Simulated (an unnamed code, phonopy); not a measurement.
# How LiBr (Fm-3m) expands on warming, part 4 of 5

Aim: the lattice, expansion, heat capacity and bulk modulus of LiBr as it warms.

What experiment has found for this phase:
- volume expansion coefficient 149.4 1e-6/K and heat capacity C_P per formula unit 48.9 J/mol/K near room temperature (given in “High-Throughput Prediction of Finite-Temperature Properties using the Quasi-Harmonic Approximation”, 2016, arXiv:1603.06924)
- volume expansion coefficient 146.7 1e-6/K near room temperature (given in “Descriptors for thermal expansion in solids”, 2017, arXiv:1701.03966)

unnamed code; DFT LDA, scalar-relativistic, plane waves, PAW.

So far, principal linear expansion coefficients at 298 K (× 1e-6/K): step 7 (the quasi-harmonic study, cutoff 550 eV, k-mesh 8×8×8) 55.7. Also isothermal bulk modulus at 298 K (GPa): step 7 25.1.

**9. The quasi-harmonic study, cutoff 487.2 eV, k-mesh 12×12×12**

The study relaxes the crystal at several strains, solves the phonons on some of them and minimises the free energy at each temperature (static energy, vibrations, the electrons in a metal, and PV under a set pressure); the q-mesh sets how far the force constants reach.

This step: DFT LDA, scalar-relativistic, plane waves, PAW (unnamed code).

input.yaml

```yaml
crystal:
  lattice:
    - [0.0, 2.6549767116, 2.6549767116]
    - [2.6549767116, 0.0, 2.6549767116]
    - [2.6549767116, 2.6549767116, 0.0]
  atoms:
    - { symbol: Li, position: [0.0, 0.0, 0.0] }
    - { symbol: Br, position: [0.5, 0.5, 0.5] }
kpoints:
  mp_grid: { grid: [12, 12, 12] }
hamiltonian:
  xc: lda
scf:
  occupations: { method: fixed }
output:
  eigenvalues: true
phonons:
  method: dfpt
  qmesh: [4, 4, 4]
  temperatures: { t_max: 500.0, t_step: 25 }
  thermal_expansion: {}
```

Started as:

```
> dft run input.yaml --threads 4 --pin off --max-ram 16384MiB --backend cpu --events-out ev --progress --plain --runs-dir out
```

Numbers of over 12 decimals in the logs are rounded to 6 here.

Log:

```text
[...]
Crystal: 2 atoms, lattice volume = 37.429 Å³
Basis set: ecut = 487.2 eV, 941 PW (Γ), exchange–correlation on 60×60×60 points (8 copies of the dense FFT grid, shifted against one another)
Bands: 9, of which v1, the nominal top of the filled ones, is band 5 counted from 1 (4 counted from 0)
Symmetry: 48 space group operations
[...]
k-points: 72 of 1728
[...]
SCF iter   1: F=—  HF=-2898.682865 eV  |F-HF|=—  |Δ(HF+E_count)|=         —  Δρ=5.15e-3  dr2=4.24e-3  ethr=1.77e-3  ⟨swp⟩=5.0  Hψ=3909  notcnv=0  defer=126
[...]
SCF iter   7: F=-2898.677871 eV  HF=-2898.677871 eV  |F-HF|=0.00e0  |Δ(HF+E_count)|=  1.23e-11  Δρ=4.80e-8  dr2=8.12e-13  ethr=1.00e-12  ⟨swp⟩=8.5  Hψ=3849  notcnv=0
SCF 1 converged in 7 iterations: F = -2898.677871 eV  dr2 = 8.12e-13
[...]
relax step   1: F+E_penalty+E_count = -2898.67787105 eV  Δ(F+E_penalty+E_count) = +0.000e0 eV  max|allowed force component| = 8.741e-30 eV/Å  Δτ_max = 0.0000 Å  (7 SCF iters, accepted)
SCF converged after 7 iterations
Free energy (F): -2898.677871 eV
[...]
Internal energy: -2898.677871 eV  (E = F + TS)
E sigma→0 (E₀):  -2898.677871 eV
Fermi energy:    2.782646 eV
[...]
--- Stress (GPa, compression-positive) ---
        0.002333       0.000000       0.000000
        0.000000       0.002333       0.000000
       -0.000000      -0.000000       0.002333
  P = ⅓ Tr σ = 0.0023 GPa (0.023 kbar)
--- Band table (eV; the first three rows and the last of 72) ---
[...]
── thermal expansion: 3 new cells, 3 in all ──
thermal expansion: relaxation of cell 2
thermal expansion: relaxation of cell 3
── thermal expansion: 2 new cells, 5 in all ──
thermal expansion: relaxation of cell 4
thermal expansion: lower-state search of cell 4
thermal expansion: phonons of cell 4
thermal expansion: relaxation of cell 5
thermal expansion: phonons of cell 5
── thermal expansion: 8 new cells, 13 in all ──
thermal expansion: relaxation of cell 6
thermal expansion: relaxation of cell 7
thermal expansion: relaxation of cell 8
thermal expansion: relaxation of cell 9
thermal expansion: relaxation of cell 10
thermal expansion: relaxation of cell 11
thermal expansion: relaxation of cell 12
thermal expansion: relaxation of cell 13
thermal expansion: phonons of cell 6
thermal expansion: phonons of cell 7
thermal expansion: phonons of cell 8
thermal expansion: phonons of cell 9
thermal expansion: phonons of cell 10
--- Relaxed structure (1 steps of the walk, 1 accepted, 0 SCFs on fresh bases) ---
  F+E_penalty+E_count = -2898.67787105 eV   max|allowed force component| = 8.741e-30 eV/Å
  atoms:
    - { symbol: Li, position: [0.0, 0.0, 0.0] }
    - { symbol: Br, position: [0.5, 0.5, 0.5] }
--- Thermal expansion: 13 cells in 3 rounds, 0 GPa ---
  no lower state was reached at cell 4
  without vibrations: a 3.75480, b 3.75480, c 3.75480 Å, V 37.4322 Å³, B 33.30 GPa
  at 0 K: a 3.77463, b 3.77463, c 3.77463 Å, V 38.0283 Å³, B 31.66 GPa
  zero-point expansion: a +0.528, b +0.528, c +0.528, V +1.593 %
[...]
0.00    3.77463    3.77463    3.77463    38.0283 |    0.00    0.00    0.00    0.00 |  100.48 |     0.000     0.000 |    31.66    31.66
    50.00    3.77551    3.77551    3.77551    38.0549 |   13.18   13.18   13.18   39.53 |  118.00 |    16.939    16.883 |    31.46    31.56
   100.00    3.77966    3.77966    3.77966    38.1805 |   29.53   29.53   29.53   88.58 |  131.60 |    33.406    32.854 |    30.61    31.12
   150.00    3.78622    3.78622    3.78622    38.3798 |   39.04   39.04   39.04  117.12 |  141.71 |    41.900    40.500 |    29.44    30.46
   200.00    3.79424    3.79424    3.79424    38.6242 |   45.30   45.30   45.30  135.89 |  150.38 |    46.619    44.204 |    28.11    29.65
   250.00    3.80335    3.80335    3.80335    38.9031 |   50.57   50.57   50.57  151.71 |  158.80 |    49.766    46.175 |    26.64    28.71
   298.15    3.81309    3.81309    3.81309    39.2028 |   55.79   55.79   55.79  167.37 |       - |    52.227    47.288 |    25.05    27.67
   325.00    3.81897    3.81897    3.81897    39.3845 |   59.05   59.05   59.05  177.14 |  172.57 |    53.543    47.718 |    24.08    27.02
   375.00    3.83094    3.83094    3.83094    39.7558 |   66.41   66.41   66.41  199.23 |  183.53 |    56.162    48.298 |    22.07    25.66
   425.00    3.84461    3.84461    3.84461    40.1830 |   76.82   76.82   76.82  230.45 |  197.10 |    59.442    48.693 |    19.68    24.02
   475.00    3.86089    3.86089    3.86089    40.6955 |   93.77   93.77   93.77  281.30 |  215.30 |    64.386    48.976 |    16.73    21.99
   500.00    3.87057    3.87057    3.87057    41.0025 |  107.55  107.55  107.55  322.64 |  227.43 |    68.268    49.089 |    14.92    20.75
[...]
vibrations' free energy: its fit leaves 0.0004 meV an atom at the most
  the electrons' free energy at temperature is not in it: every band gap is over 0.52 eV
  free energies summed between the sampled wave vectors
[...]
the FFT grids of the static calculations differ: 27 × 27 × 27, 30 × 30 × 30
  band gaps on the cells' k-points are 4.563 to 5.299 eV
```

Run time: 15 min. Hardware: 4 threads of Arm Neoverse V2, shared host; peak memory 1.7 GiB; 57 min of CPU time.

This step gave:

| Property | Result |
| --- | --- |
| pressure | 0.002333 GPa |
| gap on the k-mesh | 5.140 eV |
| volume expansion coefficient at 298 K | 167.4 1e-6/K |
| isothermal bulk modulus at 298 K | 25.05 GPa |
| Grüneisen parameter at 298 K | 2.093 |
| principal linear expansion coefficients at 298 K | 55.79, 55.79, 55.79 1e-6/K |

Strained cells of the study; zero-point energy where phonons were solved; the pressures are stresses at a fixed cutoff and can carry an offset from the finite basis. Expansion cells, by row:

```
cell  |a| (Å)  |b| (Å)  |c| (Å)  V (Å³/atom)  E - E_lowest (meV/atom)  pressure, compression positive (GPa)  gap (eV)  zero-point energy (meV/atom)
   1    3.755    3.755    3.755        18.71                        0                                -0.016      5.14                             -
   2    3.785    3.785    3.785        19.17                    1.084                                -0.771     5.018                             -
   3    3.725    3.725    3.725        18.27                     1.14                                 0.823     5.267                             -
   4    3.755    3.755    3.755        18.72                        0                                -0.026     5.139                         30.75
   5    3.774    3.774    3.774           19                    0.442                                -0.507     5.062                         29.84
   6     3.78     3.78     3.78         19.1                    0.774                                -0.659     5.037                         29.55
   7    3.805    3.805    3.805        19.48                    3.009                                -1.236     4.939                         28.35
   8     3.83     3.83     3.83        19.87                    6.639                                -1.763     4.844                         27.16
   9    3.856    3.856    3.856        20.27                    11.59                                -2.242     4.753                         25.96
  10    3.882    3.882    3.882        20.68                    17.81                                -2.677     4.665                         24.76
  11    3.718    3.718    3.718        18.17                    1.757                                 1.037     5.299                             -
  12    3.736    3.736    3.736        18.44                    0.427                                 0.488     5.218                             -
  13    3.913    3.913    3.913        21.18                    26.86                                -3.145     4.563                             -
```

Quasi-harmonic; a, b, c are the run's own cell vectors. Expansion, by row:

```
T (K)  a (Å)  b (Å)  c (Å)  alpha (deg)  beta (deg)  gamma (deg)  cell volume (Å³/cell)  alpha_a (1e-6/K)  alpha_b (1e-6/K)  alpha_c (1e-6/K)  alpha_V (1e-6/K)  C_P (J/mol-atom/K)  C_V (J/mol-atom/K)  S (J/mol-atom/K)  B_T (GPa)  B_S (GPa)  Grueneisen  extrapolation  fit error (1e-6/K)
    0  3.775  3.775  3.775           60          60           60                  38.03                 0                 0                 0                 0                   0                   0                 0      31.66      31.66           -              0                   0
   25  3.775  3.775  3.775           60          60           60                  38.03              3.68              3.68              3.68             11.05               2.468               2.467             0.796      31.64      31.65       1.623              0                0.01
   50  3.776  3.776  3.776           60          60           60                  38.05             13.18             13.18             13.18             39.53                8.47               8.441             4.399      31.46      31.56       1.688              0                0.02
   75  3.777  3.777  3.777           60          60           60                  38.11              22.3              22.3              22.3              66.9               13.22               13.11             8.777       31.1      31.38       1.821              0                0.02
  100   3.78   3.78   3.78           60          60           60                  38.18             29.53             29.53             29.53             88.58                16.7               16.43             13.09      30.61      31.12       1.898              0                0.02
  125  3.783  3.783  3.783           60          60           60                  38.27             34.91             34.91             34.91             104.7               19.17                18.7             17.09      30.05      30.81        1.94              0                0.02
  150  3.786  3.786  3.786           60          60           60                  38.38             39.04             39.04             39.04             117.1               20.95               20.25             20.76      29.44      30.46       1.968              0                0.03
  175   3.79   3.79   3.79           60          60           60                   38.5             42.39             42.39             42.39             127.2               22.28               21.33             24.09      28.79      30.07        1.99              0                0.04
  200  3.794  3.794  3.794           60          60           60                  38.62              45.3              45.3              45.3             135.9               23.31                22.1             27.13      28.11      29.65        2.01              0                0.05
  225  3.799  3.799  3.799           60          60           60                  38.76             47.97             47.97             47.97             143.9               24.16               22.67             29.93      27.39      29.19        2.03              0                0.06
  250  3.803  3.803  3.803           60          60           60                   38.9             50.57             50.57             50.57             151.7               24.88               23.09             32.51      26.64      28.71        2.05              0                0.07
  275  3.808  3.808  3.808           60          60           60                  39.05             53.21             53.21             53.21             159.6               25.54               23.41             34.92      25.84      28.19       2.072              0                0.07
298.1  3.813  3.813  3.813           60          60           60                   39.2             55.79             55.79             55.79             167.4               26.11               23.64                37      25.05      27.67       2.093              0                0.07
  300  3.813  3.813  3.813           60          60           60                  39.22                56                56                56               168               26.16               23.66             37.16      24.99      27.63       2.095              0                0.07
  325  3.819  3.819  3.819           60          60           60                  39.38             59.05             59.05             59.05             177.1               26.77               23.86             39.28      24.08      27.02        2.12              0                0.07
  350  3.825  3.825  3.825           60          60           60                  39.56             62.47             62.47             62.47             187.4                27.4               24.02             41.29      23.11      26.37       2.148              0                0.09
  375  3.831  3.831  3.831           60          60           60                  39.76             66.41             66.41             66.41             199.2               28.08               24.15              43.2      22.07      25.66       2.179              0                0.13
  400  3.838  3.838  3.838           60          60           60                  39.96             71.09             71.09             71.09             213.3               28.84               24.26             45.04      20.93      24.88       2.214              0                 0.2
  425  3.845  3.845  3.845           60          60           60                  40.18             76.82             76.82             76.82             230.4               29.72               24.35             46.81      19.68      24.02       2.254              0                0.26
  450  3.852  3.852  3.852           60          60           60                  40.43             84.09             84.09             84.09             252.3                30.8               24.42             48.54      18.29      23.07         2.3              0                0.25
  475  3.861  3.861  3.861           60          60           60                   40.7             93.77             93.77             93.77             281.3               32.19               24.49             50.24      16.73      21.99       2.355              0                0.21
  500  3.871  3.871  3.871           60          60           60                     41             107.5             107.5             107.5             322.6               34.13               24.54             51.94      14.92      20.75       2.422              0                1.45
```

Expansion coefficient against temperature; values in 1e-6/K:

```
temperature (K)  volume  principal 1
              0       0            0
             25    11.1         3.68
             50    39.5         13.2
             75    66.9         22.3
            100    88.6         29.5
            125     105         34.9
            150     117         39.0
            175     127         42.4
            200     136         45.3
            225     144         48.0
            250     152         50.6
            275     160         53.2
            298     167         55.8
            300     168           56
            325     177         59.0
            350     187         62.5
            375     199         66.4
            400     213         71.1
            425     230         76.8
            450     252         84.1
            475     281         93.8
            500     323          108
```

Changing the k-mesh (8×8×8 → 12×12×12) and the cutoff (550 → 487.2 eV) takes the volume expansion at 298 K from 167 to 167 × 10⁻⁶/K and B_T from 25.1 to 25.1 GPa.

**10. Quasi-harmonic fit by phonopy**

This step: DFT LDA, scalar-relativistic, plane waves, PAW (phonopy 4.10.0).

This step gave:

* volume expansion coefficient at 300 K: 169.4 1e-6/K
* isothermal bulk modulus at 300 K: 24.81 GPa
* C_P at 300 K: 26.20 J/mol-atom/K
* Grüneisen parameter at 300 K: 2.097

Energy (each curve on its own zero) against volume; values in meV/atom:

```
volume (Å³/atom)  static  F at 0 K  F at 300 K  F at 500 K
          18.720       0      2.69        7.52        12.1
          19.003    0.44      2.23         5.6        8.76
          19.096    0.77      2.27        5.14        7.83
          19.479    3.01      3.31         4.1        4.79
          19.870    6.64      5.74         4.3        2.88
          20.269    11.6       9.5        5.63        1.97
          20.676    17.8      14.5        7.98        1.91
```

Phonopy-qha, vinet fit of F(V) at each temperature. Qha vinet, by row:

```
T (K)  fitted volume (Å³/atom)  alpha_V (1e-6/K)  B_T (GPa)  C_P (J/mol-atom/K)  Grueneisen
   75                    19.05             65.69      31.14               13.13       1.791
  100                    19.09             87.34      30.65               16.67       1.874
  125                    19.14             103.8      30.09               19.17       1.924
  150                    19.19             116.4      29.46               20.96       1.957
  175                    19.25             126.7      28.79                22.3       1.982
  200                    19.31             135.7      28.08               23.33       2.004
  225                    19.38               144      27.32               24.18       2.026
  250                    19.45             152.2      26.53               24.91       2.048
  275                    19.53             160.5      25.69               25.57       2.071
  300                    19.61             169.4      24.81                26.2       2.097
  325                    19.69               179      23.88               26.82       2.124
  350                    19.78             189.6      22.91               27.46       2.155
  375                    19.88             201.7      21.88               28.15       2.188
  400                    19.98             215.5      20.81               28.91       2.225
  425                     20.1             231.7      19.68               29.78       2.267
  450                    20.22             250.9       18.5               30.79       2.313
  475                    20.35               274      17.25                  32       2.365
```

Table of volume expansion coefficient by temperature; values in 1e-6/K:

```
temperature (K)  phonopy-qha, Vinet  unnamed's own study
             75                65.7                66.9
            100                87.3                88.6
            125                 104                 105
            150                 116                 117
            175                 127                 127
            200                 136                 136
            225                 144                 144
            250                 152                 152
            275                 161                 160
            300                 169                 168
            325                 179                 177
            350                 190                 187
            375                 202                 199
            400                 216                 213
            425                 232                 230
            450                 251                 252
            475                 274                 281
```

The fit gives a volume expansion of 169 × 10⁻⁶/K at 300 K, against 167 at 298 K from the study itself, whose static fit uses more cells.

**11. Phonons on strained cells, cutoff 487.2 eV**

Thermal expansion follows from how the free energy of the vibrations (and of the electrons in a metal) changes with strain, so the program makes strained cells, their phonons and a fit in one run.

This step: DFT LDA, scalar-relativistic, plane waves, PAW (unnamed code).

input.yaml: that of step 9 with these lines changed.

```diff
@@ -9,3 +9,3 @@
 kpoints:
-  mp_grid: { grid: [12, 12, 12] }
+  mp_grid: { grid: [8, 8, 8] }
 hamiltonian:
```

Log:

```text
[...]
Crystal: 2 atoms, lattice volume = 37.429 Å³
Basis set: ecut = 487.2 eV, 941 PW (Γ), exchange–correlation on 60×60×60 points (8 copies of the dense FFT grid, shifted against one another)
Bands: 9, of which v1, the nominal top of the filled ones, is band 5 counted from 1 (4 counted from 0)
Symmetry: 48 space group operations
[...]
vibrations' free energy: its fit leaves 0.0004 meV an atom at the most
  the electrons' free energy at temperature is not in it: every band gap is over 0.52 eV
  free energies summed between the sampled wave vectors
[...]
the FFT grids of the static calculations differ: 27 × 27 × 27, 30 × 30 × 30
  band gaps on the cells' k-points are 4.569 to 5.309 eV
[key lines of the parts left out:]
SCF converged after 7 iterations
Free energy (F): -2898.677841 eV
Fermi energy:    2.772719 eV
P = ⅓ Tr σ = 0.0031 GPa (0.031 kbar)
```

Run time: 4.9 min. Hardware: 4 threads; peak memory 0.74 GiB.

Changing the k-mesh (12×12×12 → 8×8×8) takes the volume expansion at 298 K from 167 to 167 × 10⁻⁶/K and B_T from 25.1 to 25.1 GPa.

[end of part 4 of 5]

[Logs are printed without paths, hosts, clocks, repeated set-up lines and the standing remarks that a program may print on its own settings, such as how far it seeks lower states.]

[Hosts, paths, dates, database ids (printed as entryN), source tags and the programs' standing remarks are cut or masked in the printed files.]

[A step with changed settings may run another functional than the one named; its input shows which.]

[Pressures of single members of a volume series are the stress at the run's cutoff; with an incomplete basis they can lie off −dE/dV of the same runs, and they are not shown converged.]
